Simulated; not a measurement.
# EuMnBi2: easy axis and its convergence

Wanted: the anisotropy energy of EuMnBi2 on more than one mesh.

Program: an electronic-structure code. Level of theory: LDA with U = 6 eV on Eu f; plane-wave spin-polarised DFT, collinear, default PAW files, self-consistent single point. Results are calculated unless marked as measured.

Most raw output is cut from this account.

In doubt: warnings of the run leave room for a lower electronic state (step 2), so energies may not be the lowest and differences between runs may mislead.

## (1) Set-up

It takes space group I4/mmm (No. 139, tetragonal). The conventional cell has a = 4.636 Å, b = 4.636 Å, c = 21.542 Å, α = 90.00°, β = 90.00°, γ = 90.00°. Nearest to Eu lie 8 Bi at 3.45 to 3.47 Å and 4 Mn at 3.66 Å. Nearest to Mn lie 4 Bi at 2.87 Å and 4 Mn at 3.28 Å and 4 Eu at 3.66 Å. Nearest to Bi lie 4 Bi at 3.28 Å and 4 Eu at 3.45 Å. Bi has 4 Mn at 2.87 Å and 4 Eu at 3.47 Å nearest. Farther neighbours are not listed.

As a file:

```cif
data_structure
_symmetry_space_group_name_H-M 'P 1'
_symmetry_Int_Tables_number 1
_cell_length_a 11.2590
_cell_length_b 11.2590
_cell_length_c 11.2590
_cell_angle_alpha 156.236
_cell_angle_beta 156.236
_cell_angle_gamma 33.857
_cell_volume 231.53
loop_
_atom_site_label
_atom_site_type_symbol
_atom_site_fract_x
_atom_site_fract_y
_atom_site_fract_z
_atom_site_occupancy
Eu1 Eu 0.88139 0.88139 0.00000 1
Eu2 Eu 0.11861 0.11861 0.00000 1
Mn3 Mn 0.75000 0.25000 0.50000 1
Mn4 Mn 0.25000 0.75000 0.50000 1
Bi5 Bi 0.00000 0.50000 0.50000 1
Bi6 Bi 0.50000 0.00000 0.50000 1
Bi7 Bi 0.67168 0.67168 0.00000 1
Bi8 Bi 0.32832 0.32832 0.00000 1
```

## (2) The magnetic state

The anisotropy is taken about the ferromagnetic state from the start «ferro ++++», the lowest with moments of 1 typed order that finished (3 did not); other orders were not tried. Wavevectors q are in fractions of the reciprocal vectors of the smallest cell of the crystal, not of the conventional one.

input.yaml

```yaml
crystal:
  lattice:
    - [-2.318184, 2.318184, 10.77109]
    - [2.318184, -2.318184, 10.77109]
    - [2.318184, 2.318184, -10.77109]
  atoms:
    - { symbol: Eu, position: [0.881386, 0.881386, 0.0], spin: 7.0 }
    - { symbol: Eu, position: [0.118614, 0.118614, 0.0], spin: 7.0 }
    - { symbol: Mn, position: [0.75, 0.25, 0.5], spin: 3.5 }
    - { symbol: Mn, position: [0.25, 0.75, 0.5], spin: 3.5 }
    - { symbol: Bi, position: [0.0, 0.5, 0.5] }
    - { symbol: Bi, position: [0.5, 0.0, 0.5] }
    - { symbol: Bi, position: [0.671681, 0.671681, 0.0] }
    - { symbol: Bi, position: [0.328319, 0.328319, 0.0] }
magnetization:
  spin_polarized: true
kpoints:
  mp_grid: { grid: [14, 14, 14] }
hamiltonian:
  xc: lda
  hubbard: { sites: [{ species: Eu, l: f, u_eff: 6.0 }] }
scf:
  occupations: { method: fermi_dirac, width: 0.05 }
checkpoint:
  write: ground.run
  compress: false
  write_wavefunctions: false
  write_every: 100000
```

Run with:

```sh
> dft run input.yaml --threads 8 --pin off --max-ram 15360MiB --backend cpu --events-out ev --progress --plain --runs-dir out
```

It took 5.2 min on 8 threads of Arm Neoverse V2, shared host; peak memory 9.5 GiB; 40 min of CPU time.

Site moment by atom:

| atom | site moment (μB) |
| --- | --- |
| Eu1 | 6.96 |
| Eu2 | 6.96 |
| Mn3 | 3.80 |
| Mn4 | 3.80 |
| Bi5 | -0.04 |
| Bi6 | -0.04 |
| Bi7 | -0.05 |
| Bi8 | -0.05 |

## (3) Anisotropy on a 14×14×14 mesh

Without spin–orbit coupling the computed energy does not depend on the moments' direction. This run adds it in second variation and turns the moments along several directions.

Changes to input.yaml since step 2:

```diff
@@ -8,4 +8,4 @@
     - { symbol: Eu, position: [0.118614, 0.118614, 0.0], spin: 7.0 }
-    - { symbol: Mn, position: [0.75, 0.25, 0.5], spin: 3.5 }
-    - { symbol: Mn, position: [0.25, 0.75, 0.5], spin: 3.5 }
+    - { symbol: Mn, position: [0.75, 0.25, 0.5], spin: 3.8 }
+    - { symbol: Mn, position: [0.25, 0.75, 0.5], spin: 3.8 }
     - { symbol: Bi, position: [0.0, 0.5, 0.5] }
@@ -23,6 +23,9 @@
   occupations: { method: fermi_dirac, width: 0.05 }
+  lower_state_search: "off"
+output:
+  eigenstates:
+    nscf_kmesh: { grid: [14, 14, 14] }
+    top_band: c186
+    magnetocrystalline_anisotropy: {}
 checkpoint:
-  write: ground.run
-  compress: false
-  write_wavefunctions: false
-  write_every: 100000
+  read: ground.run
```

Wall time 7.4 min (8 threads); peak memory 9.3 GiB; 56 min of CPU time.

This step gave:

```
free energy                     : -73157.9970 eV
magnetization                   : 21.99 μB
symmetry operations             : 16
final state                     : ferromagnetic
electrons in the Hubbard shells : 6.980, 6.980 electrons
kernel scale                    : 1.006
Goldstone residual              : 0.01189
uniaxial constants K1, K2       : -0.08160, 0.9625 meV
K1, K2 by tetrahedra            : -1.304, 1.530 meV
```

Force theorem, second variation; meV a cell from the first direction. Anisotropy, by row:

| x | y | z | energy (meV) | energy tetrahedra (meV) | beyond first order (meV) | spread (meV) | spread tetrahedra (meV) | on atom Eu1 (meV) | on atom Eu2 (meV) | on atom Mn3 (meV) | on atom Mn4 (meV) | on atom Bi5 (meV) |
| --- | --- | --- | --- | --- | --- | --- | --- | --- | --- | --- | --- | --- |
| 0 | 0 | 1 | 0 | 0 | 0.2984 | 0 | 0 | 0 | 0 | 0 | 0 | 0 |
| -0.7071 | 0.7071 | 0 | 1.137 | 0.6801 | 0.2934 | 2.226 | 4.954 | 0.5434 | 0.5434 | 0.7704 | 0.7704 | -0.872 |
| -1 | 0 | 0 | 0.6246 | -0.2289 | 0.3014 | 2.347 | 4.979 | 0.525 | 0.525 | 0.7658 | 0.7658 | -1.032 |
| -0.5 | 0.5 | 0.7071 | 0.2639 | -0.1561 | 0.2977 | 1.109 | 2.309 | 0.2705 | 0.2705 | 0.3727 | 0.3727 | -0.4912 |

Energies count from the first direction. The columns «spread» are the scatter between sub-meshes. A cell here is the cell of the run, with 8 atoms. «Beyond first order» is the run's estimate of what its approximation leaves out. The last columns give the parts found on single atoms (the first five of 8), which need not add up to the whole.

The directions spread over 1.14 meV a cell, the easiest of those tried, (0.00, 0.00, 1.00), lying 0° from the conventional c axis. The largest of the run's measures of uncertainty (scatter between sub-meshes where computed, gap between the sums, terms beyond first order) is 4.98 meV.

## (4) Anisotropy on a 10×10×10 mesh

Differences of this size are sensitive to the sampling, so the pass is repeated on another mesh.

Changes to input.yaml since step 3:

```diff
@@ -26,3 +26,3 @@
   eigenstates:
-    nscf_kmesh: { grid: [14, 14, 14] }
+    nscf_kmesh: { grid: [10, 10, 10] }
     top_band: c186
```

It took 3.7 min on 8 threads; peak memory 8.1 GiB.

Read from the output:

```yaml
free_energy: -73157.9970 eV
magnetization: 21.99 μB
symmetry_operations: 16
final_state: ferromagnetic
electrons_in_the_hubbard_shells: 6.980, 6.980 electrons
kernel_scale: 1.006
goldstone_residual: 0.01191
uniaxial_constants_k1_k2: 0.4662, 0.8488 meV
k1_k2_by_tetrahedra: 0.03215, 0.8301 meV
```

Force theorem, second variation; meV a cell from the first direction. Anisotropy, by row:

| x | y | z | energy (meV) | energy tetrahedra (meV) | beyond first order (meV) | spread (meV) | spread tetrahedra (meV) | on atom Eu1 (meV) | on atom Eu2 (meV) | on atom Mn3 (meV) | on atom Mn4 (meV) | on atom Bi5 (meV) |
| --- | --- | --- | --- | --- | --- | --- | --- | --- | --- | --- | --- | --- |
| 0 | 0 | 1 | 0 | 0 | 0.3033 | 0 | 0 | 0 | 0 | 0 | 0 | 0 |
| -0.7071 | 0.7071 | 0 | 1.493 | 1.086 | 0.2945 | 3.418 | 7.324 | 0.5439 | 0.5439 | 0.7895 | 0.7895 | -0.4094 |
| -1 | 0 | 0 | 1.137 | 0.6388 | 0.3061 | 3.025 | 4.706 | 0.5266 | 0.5266 | 0.7821 | 0.7821 | -0.2016 |
| -0.5 | 0.5 | 0.7071 | 0.4899 | 0.2795 | 0.302 | 1.895 | 3.734 | 0.273 | 0.273 | 0.3828 | 0.3828 | -0.2016 |

The directions spread over 1.49 meV a cell, the easiest of those tried, (0.00, 0.00, 1.00), lying 0° from the conventional c axis. The largest of the run's measures of uncertainty (scatter between sub-meshes where computed, gap between the sums, terms beyond first order) is 7.32 meV.

## (5) The meshes together

| mesh | range of energies (meV a cell) | easiest, from c (°) | time |
| --- | --- | --- | --- |
| 10×10×10 | 1.49 | 0 | 3.7 min |
| 14×14×14 | 1.14 | 0 | 7.4 min |

## (6) Summary of results

* spread of the directions' energies: 1.14 meV a cell
* largest measure of uncertainty: 4.98 meV

In words: The easy direction is not determined: the directions spread over 1.14 meV a cell, while its error estimate, its scatter between sub-meshes or the gap between its two sums reaches 4.98 meV. Between the last two meshes the direction of the smeared sum stays and the size goes from 1.49 to 1.14 meV, so the size is not converged. The sum by tetrahedra picks another easy direction than the smeared sum on 14×14×14.

To bear in mind: The dipole–dipole energy is not included. The cell is a computed entry of a database, at its computed volume; whether it is the phase that this substance takes at low temperature was not checked, so the results belong to this structure alone. The 4f shell is half filled, so it carries no orbital moment to first order.

[Logs and program files are shortened in this print: banners, set-up blocks, solver, clock and traceback lines can be left out without a mark of their own.]

[Logs are printed without paths, hosts, clocks, repeated set-up lines and the standing remarks that a program may print on its own settings, such as how far it seeks lower states.]

[Hosts, paths, dates, database ids (printed as entryN), source tags and the programs' standing remarks are cut or masked in the printed files.]

[Where a cell is said to come from a database of computed structures, the database is the Materials Project.]
